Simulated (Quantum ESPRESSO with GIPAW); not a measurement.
# Diamagnetic susceptibility of the valence shells of CaF₂ and the bulk NMR shielding of a spherical sample

## Problem

In an NMR experiment on fluorite, CaF₂ (space group Fm-3m), the magnetised sample adds a uniform field to the one applied. A periodic calculation of the shielding needs this part as a separate term, because it depends on the shape of the sample. For a sphere it follows from the susceptibility alone.

Treat the crystal as closed-shell ions, one Ca²⁺ and two F⁻ per formula unit. Count the eight 3s3p electrons of each Ca²⁺ and the eight 2s2p electrons of each F⁻, and describe them by Slater orbitals. The nuclear charges are 20 and 9.

| quantity | symbol | value | unit | origin |
| --- | --- | --- | --- | --- |
| volume per formula unit | $v$ | 40.74 | Å³ | from the cell |

Constants: $m_0$ = 9.1094×10⁻³¹ kg; $N_A$ = 6.0221×10²³ 1/mol; $e$ = 1.6022×10⁻¹⁹ C; $a_B$ = 0.52918 Å.

1. Derive the molar susceptibility of such ions from the Hamiltonian of an electron in a magnetic field, and identify the term that bonding would add.
2. Find $\langle r^2\rangle$ for a Slater orbital and evaluate the susceptibility.
3. Find the uniform shielding in a spherical sample.
4. Compare the susceptibility with a linear-response calculation and judge what limits the estimate.

## The moment induced in a closed shell

For a field $B$ along $z$, take $\mathbf A=\tfrac12\mathbf B\times\mathbf r$ with the origin at the ion's own nucleus. The kinetic energy of one electron becomes

$$\frac{(\mathbf p+e\mathbf A)^2}{2m_0}=\frac{p^2}{2m_0}+\frac{eB}{2m_0}L_z+\frac{e^2B^2}{8m_0}(x^2+y^2).$$

The spins of a closed shell cancel. The last term, in first order, gives the moment

$$\mu=-\frac{\partial E}{\partial B}=-\frac{e^2B}{4m_0}\langle x^2+y^2\rangle,$$

which is that of a charge cloud turning at the Larmor frequency $eB/2m_0$. The linear term, in second order, gives

$$\mu_{\rm VV}=+\frac{e^2B}{2m_0^2}\sum_{n\neq0}\frac{|\langle n|L_z|0\rangle|^2}{E_n-E_0},$$

where $L_z$ is now summed over the electrons. This Van Vleck moment vanishes for a spherical closed shell, since $L_z|0\rangle=0$. Bonding that spoils the spherical symmetry makes it positive. It is neglected here.

Spherical symmetry also gives $\langle x^2+y^2\rangle=\tfrac23\langle r^2\rangle$. Multiplying the moment per unit field by $\mu_0N_A$ gives the molar susceptibility in SI form; division by $4\pi$ converts it to the cgs convention:

$$\chi_M=-N_A\frac{\mu_0}{4\pi}\frac{e^2}{6m_0}\sum\langle r^2\rangle .$$

The sum runs over the counted electrons of one formula unit.

## The size of a Slater orbital

The radial function is $R\propto r^{n^*-1}e^{-\zeta r/a_B}$, with $\zeta=(Z-S)/n^*$. Using $\int_0^\infty r^k e^{-br}\,dr=\Gamma(k+1)/b^{k+1}$ with $b=2\zeta/a_B$,

$$\langle r^2\rangle=\frac{\int_0^\infty r^{2n^*+2}e^{-br}\,dr}{\int_0^\infty r^{2n^*}e^{-br}\,dr}
=\frac{(2n^*+2)(2n^*+1)}{b^2}
=\frac{n^{*2}(n^*+\frac12)(n^*+1)}{(Z-S)^2}\,a_B^2 .$$

By Slater's rules, each of the seven other electrons in the group screens by 0.35, each electron in the shell below by 0.85, and each deeper one by 1.00:

$$S_{\rm Ca}=7(0.35)+8(0.85)+2(1.00)=11.25,$$

$$S_{\rm F}=7(0.35)+2(0.85)=4.150.$$

Shells of the ions that the datasets treat as valence (bare cations drop out); Slater's rules: 0.35 for each other electron of the group (0.30 in 1s); for s and p, 0.85 for the shell below and 1.00 for deeper ones; for d and f, 1.00 for all groups before; n* = 1, 2, 3, 3.7, 4.0, 4.2 (formal charges and Slater's rules, model):

| ion | per formula unit | group | electrons | Z | screening S | n* |
| --- | --- | --- | --- | --- | --- | --- |
| Ca²⁺ | 1 | 3s3p | 8 | 20 | 11.25 | 3 |
| F⁻ | 2 | 2s2p | 8 | 9 | 4.150 | 2 |

## The molar susceptibility

Let $c$ collect the constants. With $\mu_0/4\pi=10^{-7}$ in SI units and $1\ \mathrm{m^3}=10^6\ \mathrm{cm^3}$,

$$c=N_A\frac{\mu_0}{4\pi}\frac{e^2a_B^2}{6m_0}$$

$$c=\frac{(6.0221\times10^{23})(10^{-7})(1.6022\times10^{-19})^2(0.52918\times10^{-10})^2}{6(9.1094\times10^{-31})}\times10^6\ \mathrm{cm^3/mol}$$

$$c=0.7920\times10^{-6}\ \mathrm{cm^3/mol}.$$

The units reduce correctly: $\mu_0e^2/m_0$ is a length, and $a_B^2$ makes it a volume.

Write $u=\sum\langle r^2\rangle/a_B^2$ for each kind of ion. For the calcium shell,

$$u_1=\frac{8\times3^2\times3.5\times4}{(20-11.25)^2}=\frac{252.0\times4}{76.56}=13.17.$$

For the two fluoride shells together,

$$u_2=\frac{2\times8\times2^2\times2.5\times3}{(9-4.150)^2}=\frac{160.0\times3}{23.52}=20.41.$$

Fluoride therefore supplies about three fifths of the sum, and

$$\chi_M=-c(u_1+u_2)=-0.7920\times10^{-6}\times(13.17+20.41)=-26.6\times10^{-6}\ \mathrm{cm^3/mol}.$$

## The field inside the sphere

Division by the molar volume gives the dimensionless cgs volume susceptibility:

$$\chi_V=\frac{\chi_M}{N_Av}=\frac{-26.6\times10^{-6}}{(6.0221\times10^{23})(40.74\times10^{-24})}=-1.08\times10^{-6}.$$

For a sphere of radius $R$ and uniform magnetisation $M$, try the magnetic potential $\tfrac{4\pi}{3}Mz$ inside and $\tfrac{4\pi}{3}MR^3z/r^3$ outside. They agree at $r=R$. The inner field is $H=-\tfrac{4\pi}{3}M$, so the induced flux density is

$$B_{\rm ind}=-\frac{4\pi}{3}M+4\pi M=\frac{8\pi}{3}M.$$

Its normal component at the surface, $\tfrac{8\pi}{3}M\cos\theta$, equals that of the outer field, so both boundary conditions hold. With $M=\chi_VB$ to first order in $\chi_V$, and shielding defined by $B_{\rm ind}=-\sigma B$,

$$\sigma_{\rm bulk}=-\frac{8\pi}{3}\chi_V=-\frac{8\pi}{3}(-1.08\times10^{-6})=9.05\ \mathrm{ppm}.$$

This is the mean induced field, common to Ca and F nuclei. The part that varies within the unit cell, including the strong shielding by each nucleus's own electrons, comes on top of it.

| step | symbol | value | unit |
| --- | --- | --- | --- |
| prefactor N_A (μ₀/4π) e² a₀²/6m, in 10⁻⁶ cm³/mol | $c$ | 0.7920 | 10⁻⁶ cm³/mol |
| Σ⟨r²⟩/a₀² of Ca²⁺ 3s3p, per formula unit | $u_1$ | 13.17 | – |
| Σ⟨r²⟩/a₀² of F⁻ 2s2p, per formula unit | $u_2$ | 20.41 | – |
| molar susceptibility | $\chi_M$ | −26.6 | 10⁻⁶ cm³/mol |
| volume susceptibility, cgs | $\chi_V$ | −1.08 | 10⁻⁶ |
| shielding from the uniform part, spherical sample | $\sigma_{bulk}$ | 9.05 | ppm |

## Comparison with linear response

The reference is a PBE calculation with GIPAW linear response, also restricted to the valence electrons of its datasets. Its structure came from the Crystallography Open Database. The cell was held at its measured size, and symmetry fixes every atom in fluorite, so the relaxation named under the table had nothing to change.

| quantity | model | reference value | unit | model less reference |
| --- | --- | --- | --- | --- |
| molar susceptibility per formula unit | −26.6 | −23.5 (a) | 10⁻⁶ cm³/mol | −3.10 (−13.2 %) |
| molar susceptibility per formula unit | −26.6 | −23.4 (b) | 10⁻⁶ cm³/mol | −3.20 (−13.7 %) |

(a) Full calculation: Quantum ESPRESSO with GIPAW, PBE, k mesh 5×5×5, GIPAW linear response, valence electrons of the datasets, scalar-relativistic, structure relaxed in this work, starting from the measured cell, first of the program's two expressions.

(b) Full calculation: Quantum ESPRESSO with GIPAW, PBE, k mesh 5×5×5, GIPAW linear response, valence electrons of the datasets, scalar-relativistic, structure relaxed in this work, starting from the measured cell, second expression; the spread shows the neglect of augmentation terms.

The estimate is 13 to 14 % more diamagnetic than the reference. Since $\sigma_{\rm bulk}$ is proportional to $\chi_M$, the first reference value would give $9.05\times23.5/26.6=8.00$ ppm, about 1 ppm less. This doesn't show that the estimate is too large, because the reference is itself an approximation. Both of its expressions leave out the augmentation terms, which correct the smoothed valence functions near the nuclei. Their close agreement therefore sets no limit on what those terms would add, and the table tests neither the functional nor the k mesh. A measured susceptibility, corrected for the deeper cores, could tell which value lies nearer the crystal; none is used here.

Some or all of the difference may thus lie in the reference. On the model's side, the missing Van Vleck term would bring the two values closer. It can be argued to be small in so ionic a crystal with a wide gap, but the comparison doesn't isolate it. Compression of the fluoride ion by its neighbours would act in the same direction. Against this, a single Slater exponential falls off too fast for a free fluoride ion, whose outermost electron is weakly bound; a better free-ion tail would make the estimate more diamagnetic. The comparison gives only the net result of these effects and of the reference's own error, not their separate sizes.

The deeper cores can't explain the difference, because both values leave them out. They would add a little diamagnetism in a comparison with a measurement.

## The limiting input: the screening

Each shell contributes in proportion to $(Z-S)^{-2}$, so

$$\frac{\delta\langle r^2\rangle}{\langle r^2\rangle}\approx\frac{2\,\delta S}{Z-S}.$$

Fluoride is the more sensitive ion, having the smaller $Z-S$ and the larger share of the sum. Lowering the rule's 0.35 by only 0.05 in both ions would reduce $|\chi_M|$ and $\sigma_{\rm bulk}$ by about a tenth, most of the difference from the reference; raising it by as much would widen the difference. Screening constants meant for many atoms at once aren't surer than that. The difference therefore can't be assigned to bonding or compression, nor does it show that the rule's 0.35 is too high.

For CaF₂ the model sizes the valence part of the bulk correction at roughly 9 ppm. The screening alone leaves a doubt of 1 ppm or somewhat more, in either direction, and the comparison with linear response doesn't settle on which side the true value lies. The model is less safe for oxides, whose doubly charged anion isn't bound as a free ion, and it shouldn't be trusted for covalent crystals, where the neglected Van Vleck term can be large.

Wall times in the study that this comes from, which may hold more runs than are used here (CaF2, 3 atoms), all on 4 MPI ranks of Arm Neoverse V1, shared host:

| program | run | level | k-mesh | cutoff | runs | wall time |
| --- | --- | --- | --- | --- | --- | --- |
| Quantum ESPRESSO's pw.x | SCF | PBE | 5×5×5 | 55 Ry | 2 | 6 to 6.5 s each |
| Quantum ESPRESSO's pw.x | relaxation of atoms | PBE | 4×4×4 | 50 Ry | 1 | 5.1 s |
| Quantum ESPRESSO's gipaw.x | NMR shieldings | PBE | 5×5×5 | 55 Ry | 1 | 34 s |
| Quantum ESPRESSO's pw.x | SCF | PBE | 7×7×7 | 55 Ry | 1 | 8.6 s |
| Quantum ESPRESSO's pw.x | SCF | LDA | 5×5×5 | 55 Ry | 1 | 5.1 s |
| Quantum ESPRESSO's pw.x | SCF | Wu-Cohen | 5×5×5 | 55 Ry | 1 | 6.7 s |

Each time is that of one step. Some steps read the files of earlier runs, which need not all be listed here.

[This study's Quantum ESPRESSO runs used a patched development version (8.0dev).]
